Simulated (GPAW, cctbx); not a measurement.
# LiNbO3: deformation density and structure factors from DFT

Aim: compute the bonding part of the density of LiNbO3, find which reflections carry it, and see how it biases an ordinary refinement.

**Measured cell.** a = 5.14642 Å, c = 13.843 Å, by synchrotron powder XRD, Rietveld (“Investigation of the Defect Structure of Congruent and Fe-Doped LiNbO3 Powders Synthesized by the Combustion Method”, 2017, pmc:5506989).

The start was typed in with rough parameters and relaxed. All numbers below are calculated, apart from the measured values cited.

## Step 1: Find the equilibrium geometry

The density hangs on the geometry, so cell and atoms are relaxed first, with the symmetry held. The cutoff is set higher than for the density because stress converges slowly with plane waves.

Settings: GPAW 26.7.0, PBE, 900 eV, 5×5×5 k-points, Fermi–Dirac width 0.05 eV, BFGS to 0.03 eV/Å.

```text
cell
1.0
    -2.600000000    4.503332100    0.000000000
    -5.200000000    0.000000000    0.000000000
    -2.600000000    1.501110700    4.666666667
O Li Nb
6 2 2
Direct
0.220000000 0.612000000 0.308000000
0.112000000 0.720000000 0.808000000
0.360000000 0.112000000 0.808000000
0.612000000 0.860000000 0.308000000
0.860000000 0.220000000 0.308000000
0.720000000 0.360000000 0.808000000
0.280000000 0.280000000 0.160000000
0.780000000 0.780000000 0.660000000
0.000000000 0.000000000 0.000000000
0.500000000 0.500000000 0.500000000
```

```console
$ OMP_NUM_THREADS=1 mpirun -n 8 gpaw python run.py > gpaw.log
```

```text
BFGS:    0      -81.742217        0.465444
BFGS:    1      -81.763562        0.321316
BFGS:    2      -81.780863        0.070677
BFGS:    3      -81.781451        0.045505
BFGS:    4      -81.781625        0.044761
BFGS:    5      -81.782764        0.031948
BFGS:    6      -81.783040        0.021976
cell  5.1943 5.1943 5.5448  62.07 62.07 60.00
volume 108.975 A^3, largest force 0.022 eV/A, largest stress 0.24 GPa
```

After 6 steps the volume has changed by -0.3 % and the energy by -0.041 eV; the largest stress left is 0.24 GPa. It took 2.3 min on 8 cores of Arm Neoverse V2 (shared host), peak memory 2.8 GiB.

Relaxed structure: R3c (no. 161), a = 5.1943 Å, b = 5.1943 Å, c = 13.9912 Å, α = 90.00°, β = 90.00°, γ = 120.00°.

```csv
atom,mult.,x,y,z
Nb1,6,2/3,1/3,0.3324
O1,18,0.2833,0.3253,0.1034
Li1,6,2/3,1/3,0.0520
```

The relaxed a is +0.9 % from the measured value and c +1.1 %; the calculation has no thermal expansion or zero-point motion.

## Step 2: Density and charge transfer

X-rays see the whole electron density, so the PAW density is rebuilt with its core regions. Subtracting spherical free atoms from the same code cancels the cores and leaves the deformation density Δρ, the part due to bonding.

Settings: PBE, 550 eV, 5×5×5 k-points, Fermi–Dirac width 0.05 eV; primitive cell of 10 atoms.

```console
$ OMP_NUM_THREADS=1 mpirun -n 8 gpaw python run.py > gpaw.log
```

```text
|iter:   1|       0s |  -97.539915 | +0.10 |       |
|iter:   2|       1s |  -92.619492 | -1.17 | -0.72 |
|iter:   3|       2s |  -80.990731 | +0.29 | -0.78 |
...
|iter:   8|       6s |  -80.622857c| -5.78 | -3.38 |
|iter:   9|       7s |  -80.622863c| -6.25 | -3.73 |
|iter:  10|       8s |  -80.622863c| -7.49c| -4.62c|
```

```text
grid (60, 60, 60)  electrons 136.000  moved by bonding 2.925 e
deformation density beyond 0.5 A of the nuclei: max 0.369, min -0.270 e/A^3
atom        x       y       z   Voronoi charge  moment
Nb1    0.0009  0.0009  0.9972      0.888       0.00
Nb2    0.5009  0.5009  0.4972      0.888       0.00
O 3    0.2220  0.6133  0.3102     -0.354       0.00
O 4    0.1133  0.7220  0.8102     -0.354       0.00
O 5    0.3546  0.1133  0.8102     -0.354       0.00
O 6    0.6133  0.8546  0.3102     -0.354       0.00
O 7    0.8546  0.2220  0.3102     -0.354       0.00
O 8    0.7220  0.3546  0.8102     -0.354       0.00
Li9    0.2813  0.2813  0.1561      0.174       0.00
Li10   0.7813  0.7813  0.6561      0.174       0.00
mean inner potential of superposed free atoms 17.788 V
total magnetic moment 0.000 muB
```

Deformation density in a plane through the shortest contact of the Nb atom at the origin, in 0.01 e/Å³ (clipped at ±99); x from -1.6 to 3.5 Å, y from 2.4 down to -2.4 Å:

```text
 -2   1   6  15  21  18   7  -4  -5  -1   3   5   4   1  -2  -3
 -1   4  12   .   .  11   8   1  -3  -2  -1   0   0  -1  -2  -2
 -1   3  10   .   .  21  10   1  -2  -3  -2  -2  -2  -2  -1   0
 -2   0   8  21  32  21   6  -2  -2  -1   0   0  -1  -2  -1   2
 -2  -3  -5  -6  -6 -11 -17 -10   1   7   7   6   4   0  -1   0
  3  -4 -14 -17 -13   . -17 -15  13  24   .  12  11   4  -2  -3
 11   4  -8  13   .   .   . -11  23   .   .   .  18   6  -4  -7
 16   8  -9 -15  -1   . -13 -14  14  23   .  11  12   3  -4  -5
  9   3  -7 -17 -13  -6 -15 -10   1   7   7   6   4  -1  -3   2
  2  -2  -3  -3   2   3   0  -3  -2  -1   0   0  -1  -3  -1   7
 -2  -2  -1   5  11  14   8   3  -1  -2  -2  -2  -2  -2  -1   5
 -3  -2   2   9  14  10  10   5   0  -2  -2  -1  -1  -2  -1   0
 -5  -5   1  14  27  23  12   5   0  -2  -2  -1  -1  -2  -2  -2
```

Atoms in or within 0.15 Å of the plane: Nb (0.0, 0.0), O (1.9, 0.0), O (-0.3, 1.8) Å. Dots mark points within about 0.45 Å of a nucleus; large values next to them are atomic features.

O gains most (-0.35 e) and Nb loses most (+0.89 e); O is the most electronegative element, but the order of the others doesn't follow electronegativity. Such charges fall far short of formal ones, since overlapping free atoms already put density on their neighbours. Along the shortest contact from the Nb atom at the map's origin, Nb–O at 1.87 Å, Δρ is +0.06 e/Å³ at the midpoint and highest, +0.36, 1.34 Å from Nb (points within 0.5 Å of a nucleus left out): little sits at the middle, as in a polar contact, whose build-up shifts to the more electronegative atom. At the midpoints of other shortest contacts it is +0.04 (O–Li, 2.10 Å), -0.02 (O–O, 2.76 Å) and -0.04 (Nb–Li, 3.07 Å) e/Å³. Point values carry grid noise of about 0.01 e/Å³. The run needed 10 iterations, 17 s.

## Step 3: From the density to structure factors

The Fourier components of Δρ, added to those of the free atoms, give the static X-ray structure factors; the Mott–Bethe relation turns them into the Fourier components V of the potential that fast electrons feel.

```text
static structure factors of the conventional cell: F in electrons, V (Mott-Bethe) in volts
   h  k  l      d  |F| table  |F| free   |F| DFT   change   |V| free  |V| DFT  change %
   1  0 -2  3.7837   221.279   221.096   219.518   -1.578     5.767    6.075      5.3
   1  0  4  2.7613   192.204   192.197   189.921   -2.276     5.010    5.245      4.7
   1  1  0  2.5971   158.531   158.708   154.545   -4.163     3.632    4.025     10.8
   0  0  6  2.3319   131.467   131.542   129.125   -2.417     2.544    2.569      1.0
   1  1  3  2.2690    75.101    74.630    78.588    3.957     2.823    2.537    -10.1
   2  0  2  2.1412   143.345   143.391   140.738   -2.653     2.334    2.503      7.2
   2  0 -4  1.8918   210.192   209.893   210.737    0.844     4.887    4.844     -0.9
   1  1  6  1.7351   193.426   193.290   194.152    0.862     4.220    4.180     -0.9
   2  1  1  1.6878    27.156    27.070    27.844    0.774     1.015    0.984     -3.0
   2  1 -2  1.6521   158.436   158.502   158.571    0.069     2.798    2.795     -0.1
   1  0 -8  1.6300   162.627   162.665   162.539   -0.126     3.001    3.005      0.1
   2  1  4  1.5292   167.147   167.240   167.346    0.106     3.093    3.089     -0.1
   3  0  0  1.4995   217.082   217.140   217.480    0.340     4.925    4.914     -0.2
   2  1 -5  1.4530    23.312    23.303    24.305    1.002     0.864    0.834     -3.4
```

The largest X-ray change is -4.16 e on 110, 2.6 % of |F|. For electrons V goes as (Z − F)/g², so a change of F counts against Z − F, which is small at low angle and wherever the atoms' terms cancel: |V| of 110 moves by +10.8 % (3.63 to 4.03 V) against -2.6 % in |F|. The tabulated Hartree–Fock atoms differ from the free DFT atoms by up to 0.47 e, so the choice of reference atom matters too.

## Step 4: Which functional?

The same geometry is run with other functionals, to see whether the bonding signal is larger than the spread between approximations. Free atoms are LDA for LDA and PBE otherwise; meta-GGAs and hybrids keep PBE cores. Any other changed setting is in the row's label.

| run | ΔF 110 (e) | ΔF 113 (e) | ΔF 202 (e) | q(O) (e) | moved (e) | time |
| --- | --- | --- | --- | --- | --- | --- |
| PBE | -4.163 | +3.957 | -2.653 | -0.354 | 2.925 | 17 s |
| LDA | -4.008 | +3.718 | -2.595 | -0.341 | 2.777 | 18 s |
| RPBE | -4.216 | +4.080 | -2.669 | -0.359 | 2.987 | 21 s |
| r2SCAN | -4.498 | +4.214 | -2.811 | -0.382 | 3.146 | 46 s |
| PBE 2×2×2 | -4.166 | +3.969 | -2.654 | -0.355 | 2.933 | 9.4 s |

At the base's settings ΔF(110) spans -4.498 to -4.008 e, a spread of 12 % of the PBE value; over the three listed reflections the spread is at most 13 %, so sign and size hold across the functionals. Times are from shared hosts.

## Step 5: What a spherical-atom refinement makes of it

Routine crystallography fits spherical atoms. To see the bias, intensities are simulated from tabulated atoms plus the DFT change ΔF, so that bonding alone can misfit (4576 reflections of the full sphere, merged to the counts below, to 0.45 Å, 1 % proportional noise plus counting noise, assumed isotropic U as listed, Δρ smeared by the mean U) and refined with cctbx over different ranges.

| range | data | R1 | GooF | U Nb1 (true 0.0038) | U O1 (true 0.0063) | U Li1 (true 0.0075) | largest shift (Å) | Δρ max, min (e/Å³) |
| --- | --- | --- | --- | --- | --- | --- | --- | --- |
| all data | 847 | 0.0049 | 1.39 | 0.0038 | 0.0063 | 0.0075 | 0.0020 | 0.24, -0.31 |
| low resolution, d > 0.84 | 133 | 0.0059 | 2.83 | 0.0038 | 0.0062 | 0.0080 | 0.0036 | 0.20, -0.21 |
| high order, d < 0.75 | 666 | 0.0044 | 0.90 | 0.0038 | 0.0062 | 0.0073 | 0.0006 | 0.14, -0.11 |
| occupancies free, d > 0.7 | 221 | 0.0052 | 1.87 | 0.0038 | 0.0077 | 0.0079 | 0.0025 | 0.18, -0.23 |

With all data GooF is 1.39, so the misfit of spherical atoms stands above the noise; the top residual peak lies 0.72 Å from O and 1.45 Å from Nb. No U is off by more than 3 s.u. at low resolution. With Nb1 held at 1 and the scale free, the other occupancies refine to O1 1.036(0.004) and Li1 0.999(0.031), on sites that are all full: they absorb part of the misfit, and only ratios to the fixed site mean anything.

## Step 6: Answer

Bonding moves 2.92 e in the primitive cell of LiNbO3 and changes the structure factors of the conventional cell in the table above by at most 4.16 e (110, 2.6 %), and among reflections above 2 % of the strongest by up to 5.3 % (113). The shortest bond, Nb–O, has Δρ = +0.06 e/Å³ at its midpoint, low for a shared bond; with the charge transfer this is a polar contact. At the base's settings ΔF(110) spans -4.498 to -4.008 e, a spread of 12 % of the PBE value; over the three listed reflections the spread is at most 13 %, so sign and size hold across the functionals. With all data GooF is 1.39, so the misfit of spherical atoms stands above the noise. Limits: static density, frozen cores, no spin–orbit coupling.

[Outputs are excerpts: Python notices, other lines and further rows are left out; steps that failed or that the build refused (PBEsol, TPSS) are not shown.]

[Logs are printed without paths, hosts, clocks, repeated set-up lines and the standing remarks that a program may print on its own settings, such as how far it seeks lower states.]
